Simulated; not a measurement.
Records of electronic-structure calculations.

## Lattice dynamics of SbAs (R3m)

It takes space group R3m (No. 160, trigonal). Conventional cell: a = 4.056 Å, b = 4.056 Å, c = 10.534 Å, α = 90.00°, β = 90.00°, γ = 120.00°. Sb has 6 As at 2.73 to 3.14 Å nearest. Nearest to As lie 6 Sb at 2.73 to 3.14 Å. Farther neighbours are not listed.

```
Sb As
1.0
     2.02789    1.17080    3.51136
    -2.02789    1.17080    3.51136
     0.00000   -2.34161    3.51136
Sb As
1 1
Cartesian
  0.0000 0.0000 2.4621
  0.0000 0.0000 8.0720
```

* method: DFT PBEsol, scalar-relativistic, plane waves, PAW
* program: unnamed code
* settings of one run: cutoff 420 eV, 15×15×15 k-mesh, Methfessel-Paxton occupations, smearing width 0.2 eV
* cost: 3 runs, 2.8 min in all on 4 threads of Arm Neoverse V2, shared host (the runs of this entry)
* notes: With no gap, or one that is small against the smearing, the frequencies hang on the k mesh and the smearing, most of all near Kohn anomalies. A semilocal functional can close a gap that the real compound would have, so the metallic treatment may be an artefact of the level. Spin-orbit coupling is left out, which can matter for the heavy elements here. These are harmonic frequencies at zero temperature: anharmonic shifts, linewidths and thermal expansion are left out.
* space group after relaxation (within 0.01 Å): R3m
* volume per atom: 25.0 Å³
* electronic character: no gap on this mesh
* highest optical mode at the zone centre (no LO-TO term): 174 cm⁻¹
* lowest optical zone-centre mode: 120 cm⁻¹
* imaginary modes at Γ (the only wavevector solved): none

The structure is stable against zone-centre distortions, since no mode there is imaginary; other wavevectors were not solved, so zone-boundary instabilities are untested. The optical modes at Γ span 120 to 174 cm⁻¹.

[Logs are printed without paths, hosts, clocks, repeated set-up lines and the standing remarks that a program may print on its own settings, such as how far it seeks lower states.]

[Hosts, paths, dates, database ids (printed as entryN), source tags and the programs' standing remarks are cut or masked in the printed files.]
